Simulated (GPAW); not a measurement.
## Cost against accuracy in the optics of C

Aim: to see which settings the spectrum of C depends on, and what each costs.

Method: DFT, LDA, plane-wave PAW (GPAW data sets), scalar-relativistic, RPA, optical limit, in GPAW 26.7.0.

Most raw output is cut from this account.

## Step 1: Set-up

It takes space group Fd-3m (No. 227, cubic). The conventional cell has a = 3.567 Å, b = 3.567 Å, c = 3.567 Å, α = 90.00°, β = 90.00°, γ = 90.00°. Nearest to C lie 4 C at 1.54 Å.

Structure file:

```
C
1.0
     0.00000    1.78337    1.78337
     1.78337    0.00000    1.78337
     1.78337    1.78337    0.00000
C
2
Cartesian
  2.6751 2.6751 2.6751
  1.7834 1.7834 1.7834
```

## Step 2: Ground state

The self-consistent density comes first; it also tells whether there is a gap, which decides the occupations and the need for a Drude term.

This step: DFT, LDA, plane-wave PAW (GPAW data sets), scalar-relativistic, ground state (GPAW 26.7.0).

File gs.py:

```python
from ase import Atoms
from ase.dft.bandgap import bandgap
from gpaw import GPAW, PW, FermiDirac

atoms = Atoms(['C', 'C'],
              cell=[[0.000000000000, 1.783370000000, 1.783370000000],
                    [1.783370000000, 0.000000000000, 1.783370000000],
                    [1.783370000000, 1.783370000000, 0.000000000000]],
              scaled_positions=[[0.750000000000, 0.750000000000, 0.750000000000],
                                [0.500000000000, 0.500000000000, 0.500000000000]],
              pbc=[True, True, True])
atoms.calc = GPAW(mode=PW(500), xc='LDA', kpts={'size': (11, 11, 11), 'gamma': True},
                  occupations=FermiDirac(0.05), maxiter=150, txt='gs.txt')
print('energy (eV)', atoms.get_potential_energy())
print('Fermi level (eV)', atoms.calc.get_fermi_level())
print('valence electrons', atoms.calc.get_number_of_electrons())
print('gap (eV)', bandgap(atoms.calc, output=None)[0])
print('direct gap (eV)', bandgap(atoms.calc, direct=True, output=None)[0])
atoms.calc.write('gs.gpw')
```

Launch:

```console
$ OMP_NUM_THREADS=1 python gs.py
```

Elapsed: 3.3 s, on 1 thread of Arm Neoverse V2, shared host; peak memory 0.12 GiB.

Read-outs, printed or worked out from the files:

```
energy                 : -20.25 eV
Fermi energy           : 13.58 eV
gap on the k-mesh      : 4.095 eV
direct gap on the mesh : 5.545 eV
electrons              : 8
```

There is a gap, 4.10 eV on this mesh (points off the mesh can give less), so no carriers' term is needed.

## Step 3: Bands for the response

At the fixed density, many empty bands are solved on the mesh of the response, since the spectrum sums over them.

This step: DFT, LDA, plane-wave PAW (GPAW data sets), scalar-relativistic, bands at fixed density (GPAW 26.7.0).

File nscf.py:

```python
from ase.dft.bandgap import bandgap
from gpaw import GPAW, FermiDirac

calc = GPAW('gs.gpw').fixed_density(kpts={'size': (17, 17, 17), 'gamma': True}, nbands=22, convergence={'bands': 16},
                                    occupations=FermiDirac(0.001), txt='nscf.txt')
print('gap (eV)', bandgap(calc, output=None)[0])
print('direct gap (eV)', bandgap(calc, direct=True, output=None)[0])
print('top band over the Fermi level (eV)', min(calc.get_eigenvalues(kpt=k)[15] for k in range(len(calc.get_ibz_k_points()))) - calc.get_fermi_level())
calc.write('full.gpw', mode='all')
```

Launch:

```console
$ OMP_NUM_THREADS=1 python nscf.py
```

Elapsed: 14 s, on 1 thread; peak memory 0.15 GiB.

Read-outs, printed or worked out from the files:

- gap on the k-mesh: 4.099 eV

## Step 4: Dielectric function, RPA

Transitions between filled and empty bands, summed over the zone, give the optical response, so mesh, band count and broadening shape it.

The induced potential is part of this response.

This step: DFT, LDA, plane-wave PAW (GPAW data sets), scalar-relativistic, RPA, optical limit (GPAW 26.7.0).

File df.py:

```python
from gpaw.response.df import DielectricFunction

df = DielectricFunction('full.gpw', frequencies={'type': 'nonlinear', 'domega0': 0.03, 'omega2': 8},
                        ecut=50,
                        eta=0.15,
                        nbands=16,
                        txt='df.txt')
for direction in ['x']:
    df.get_dielectric_function(xc='RPA', direction=direction, filename=f'df_{direction}.csv')
```

Launch:

```console
$ OMP_NUM_THREADS=1 python df.py
```

The job ended after 2.9 s (1 thread; peak memory 0.16 GiB).

Read-outs, printed or worked out from the files:

```
electronic dielectric constant ε∞, mean over x, y and z (by symmetry where fewer were run) : 5.814
main peak of Im epsilon, first axis                                                        : 11.00 eV
```

The Im ε, E ∥ x has structure finer than the step of the table below, so its rows give means over 0.5 eV, whole bins alone (the curve runs from 0 to 14.0 eV). Peaks (eV: height): 11.03: 21.4, 11.63: 21.4, 13.51: 9.04.

Values under the direct gap are tails of Lorentzian lines. The Im ε, E ∥ x by photon energy; means over each step:

photon energy (eV), Im ε, E ∥ x and a bar:
```
      0.5        0.0 
      1.0        0.0 
      1.5        0.0 
      2.0        0.0 
      2.5        0.0 
      3.0        0.1 
      3.5        0.1 
      4.0        0.1 
      4.5        0.1 
      5.0        0.2 
      5.5        0.6 #
      6.0        1.8 ###
      6.5        2.5 ####
      7.0        2.8 #####
      7.5        3.4 #####
      8.0        3.8 ######
      8.5        4.3 #######
      9.0        5.2 ########
      9.5        6.0 ##########
     10.0        7.6 ############
     10.5       11.1 ##################
     11.0       18.6 ##############################
     11.5       18.5 ##############################
     12.0       12.1 ####################
     12.5        6.7 ###########
     13.0        6.6 ###########
     13.5        8.2 #############
```

## Step 5: Scissors of 0.4 eV

A scissors shift moves all empty bands up rigidly, as a cheap stand-in for the quasiparticle correction.

df.py: that of step 4 with these lines changed.

```diff
@@ -6,2 +6,3 @@
                         nbands=16,
+                        eshift=0.4,
                         txt='df.txt')
```

Launch:

```console
$ OMP_NUM_THREADS=1 python df.py
```

Wall time 2.9 s (1 thread); peak memory 0.16 GiB.

This step gave:

| Item | Value |
| --- | --- |
| electronic dielectric constant ε∞, mean over x, y and z (by symmetry where fewer were run) | 5.647 |
| main peak of Im epsilon, first axis | 11.40 eV |

The Im ε has structure finer than the step of the table below, so its rows give means over 0.25 eV, whole bins alone (the curve runs from 0 to 14.0 eV). Peaks (eV: height): base run 11.029: 21.4, 11.633: 21.4, 13.512: 9.04; scissors of 0.4 eV 11.403: 21.6, 12.023: 21.4.

The runs together. Table of Im ε by photon energy; means over each step:

```
photon energy (eV)  base run  scissors of 0.4 eV
              0.25   0.00329             0.00290
              0.50   0.00661             0.00583
              0.75    0.0100             0.00880
              1.00    0.0135              0.0119
              1.25    0.0171              0.0150
              1.50    0.0209              0.0183
              1.75    0.0249              0.0218
              2.00    0.0293              0.0255
              2.25    0.0339              0.0294
              2.50    0.0390              0.0337
              2.75    0.0448              0.0384
              3.00    0.0511              0.0436
              3.25    0.0584              0.0494
              3.50    0.0669              0.0560
              3.75    0.0771              0.0637
              4.00    0.0894              0.0727
              4.25     0.105              0.0835
              4.50     0.126              0.0970
              4.75     0.156               0.114
              5.00     0.206               0.138
              5.25     0.316               0.174
              5.50     0.613               0.239
              5.75      1.19               0.410
              6.00      2.11               0.762
              6.25      1.74                1.71
              6.50      2.53                1.93
              6.75      3.12                1.93
              7.00      2.60                2.97
              7.25      3.24                2.85
              7.50      3.29                2.80
              7.75      3.71                3.31
              8.00      3.64                3.46
              8.25      4.25                3.67
              8.50      4.37                3.85
              8.75      4.43                4.39
              9.00      5.28                4.29
              9.25      5.59                4.78
              9.50      5.95                5.49
              9.75      6.50                5.63
             10.00      7.39                6.25
             10.25      9.46                6.70
             10.50      10.6                8.23
             10.75      14.9                9.86
             11.00      20.4                11.8
             11.25      16.5                17.8
             11.50      19.1                19.3
             11.75      18.6                16.4
             12.00      11.6                20.4
             12.25      7.78                15.8
             12.50      6.70                9.61
             12.75      6.30                7.17
             13.00      6.50                6.49
             13.25      7.67                6.29
             13.50      8.66                6.88
             13.75      7.08                8.24
```

ε∞ goes from 5.81 to 5.65 and the main peak goes from 11.0 to 11.4 eV, at about the same cost with the bands' step included (this step alone took 2.9 s, against 2.9 s).

## Step 6: Scissors of 0.8 eV

df.py: that of step 5 with these lines changed.

```diff
@@ -6,3 +6,3 @@
                         nbands=16,
-                        eshift=0.4,
+                        eshift=0.8,
                         txt='df.txt')
```

Launch:

```console
$ OMP_NUM_THREADS=1 python df.py
```

Wall time 2.8 s (1 thread); peak memory 0.16 GiB.

Numbers from this step:

| Quantity | Value |
| --- | --- |
| electronic dielectric constant ε∞, mean over x, y and z (by symmetry where fewer were run) | 5.492 |
| main peak of Im epsilon, first axis | 11.80 eV |

The Im ε has structure finer than the step of the table below, so its rows give means over 0.25 eV, whole bins alone (the curve runs from 0 to 14.0 eV). Peaks (eV: height): base run 11.029: 21.4, 11.633: 21.4, 13.512: 9.04; scissors of 0.8 eV 11.787: 21.6, 12.423: 21.4.

The runs together. Table of Im ε by photon energy; means over each step:

```
photon energy (eV)  base run  scissors of 0.8 eV
              0.25   0.00329             0.00258
              0.50   0.00661             0.00517
              0.75    0.0100             0.00780
              1.00    0.0135              0.0105
              1.25    0.0171              0.0133
              1.50    0.0209              0.0162
              1.75    0.0249              0.0192
              2.00    0.0293              0.0224
              2.25    0.0339              0.0258
              2.50    0.0390              0.0294
              2.75    0.0448              0.0334
              3.00    0.0511              0.0377
              3.25    0.0584              0.0424
              3.50    0.0669              0.0478
              3.75    0.0771              0.0538
              4.00    0.0894              0.0607
              4.25     0.105              0.0687
              4.50     0.126              0.0783
              4.75     0.156              0.0900
              5.00     0.206               0.105
              5.25     0.316               0.124
              5.50     0.613               0.152
              5.75      1.19               0.196
              6.00      2.11               0.286
              6.25      1.74               0.545
              6.50      2.53                1.01
              6.75      3.12                2.07
              7.00      2.60                1.75
              7.25      3.24                2.30
              7.50      3.29                3.16
              7.75      3.71                2.63
              8.00      3.64                3.12
              8.25      4.25                3.28
              8.50      4.37                3.66
              8.75      4.43                3.62
              9.00      5.28                4.14
              9.25      5.59                4.39
              9.50      5.95                4.34
              9.75      6.50                5.14
             10.00      7.39                5.59
             10.25      9.46                5.81
             10.50      10.6                6.44
             10.75      14.9                7.08
             11.00      20.4                9.13
             11.25      16.5                10.2
             11.50      19.1                13.7
             11.75      18.6                20.0
             12.00      11.6                17.2
             12.25      7.78                18.1
             12.50      6.70                19.6
             12.75      6.30                12.9
             13.00      6.50                8.28
             13.25      7.67                6.83
             13.50      8.66                6.35
             13.75      7.08                6.39
```

ε∞ goes from 5.81 to 5.49 and the main peak goes from 11.0 to 11.8 eV, at about the same cost with the bands' step included (this step alone took 2.8 s, against 2.9 s).

## Step 7: Scissors of 1.2 eV

The gap is opened by hand; the transitions move up and the static response falls.

df.py: that of step 6 with these lines changed.

```diff
@@ -6,3 +6,3 @@
                         nbands=16,
-                        eshift=0.8,
+                        eshift=1.2,
                         txt='df.txt')
```

Launch:

```console
$ OMP_NUM_THREADS=1 python df.py
```

The job ended after 2.8 s (1 thread; peak memory 0.16 GiB).

Numbers from this step:

* electronic dielectric constant ε∞, mean over x, y and z (by symmetry where fewer were run): 5.348
* main peak of Im epsilon, first axis: 12.20 eV

The Im ε has structure finer than the step of the table below, so its rows give means over 0.25 eV, whole bins alone (the curve runs from 0 to 14.0 eV). Peaks (eV: height): base run 11.029: 21.4, 11.633: 21.4, 13.512: 9.04; scissors of 1.2 eV 12.181: 21.5, 12.833: 21.4.

The runs together. The Im ε by photon energy; means over each step:

```
photon energy (eV)  base run  scissors of 1.2 eV
              0.25   0.00329             0.00230
              0.50   0.00661             0.00461
              0.75    0.0100             0.00695
              1.00    0.0135             0.00935
              1.25    0.0171              0.0118
              1.50    0.0209              0.0143
              1.75    0.0249              0.0170
              2.00    0.0293              0.0198
              2.25    0.0339              0.0227
              2.50    0.0390              0.0259
              2.75    0.0448              0.0293
              3.00    0.0511              0.0329
              3.25    0.0584              0.0369
              3.50    0.0669              0.0413
              3.75    0.0771              0.0462
              4.00    0.0894              0.0517
              4.25     0.105              0.0579
              4.50     0.126              0.0652
              4.75     0.156              0.0737
              5.00     0.206              0.0840
              5.25     0.316              0.0968
              5.50     0.613               0.113
              5.75      1.19               0.135
              6.00      2.11               0.168
              6.25      1.74               0.225
              6.50      2.53               0.362
              6.75      3.12               0.687
              7.00      2.60                1.45
              7.25      3.24                2.05
              7.50      3.29                1.81
              7.75      3.71                2.76
              8.00      3.64                3.00
              8.25      4.25                2.68
              8.50      4.37                3.30
              8.75      4.43                3.37
              9.00      5.28                3.71
              9.25      5.59                3.73
              9.50      5.95                4.34
              9.75      6.50                4.33
             10.00      7.39                4.60
             10.25      9.46                5.40
             10.50      10.6                5.61
             10.75      14.9                6.09
             11.00      20.4                6.61
             11.25      16.5                7.77
             11.50      19.1                9.73
             11.75      18.6                11.1
             12.00      11.6                16.4
             12.25      7.78                20.0
             12.50      6.70                16.3
             12.75      6.30                19.9
             13.00      6.50                17.2
             13.25      7.67                10.5
             13.50      8.66                7.46
             13.75      7.08                6.60
```

ε∞ goes from 5.81 to 5.35 and the main peak goes from 11.0 to 12.2 eV, at about the same cost with the bands' step included (this step alone took 2.8 s, against 2.9 s).

(Continued in part 2 of 2.)

[Machine, clock and banner lines and Python warnings are left out of the logs.]

[Logs are printed without paths, hosts, clocks, repeated set-up lines and the standing remarks that a program may print on its own settings, such as how far it seeks lower states.]

[Hosts, paths, dates, database ids (printed as entryN), source tags and the programs' standing remarks are cut or masked in the printed files.]
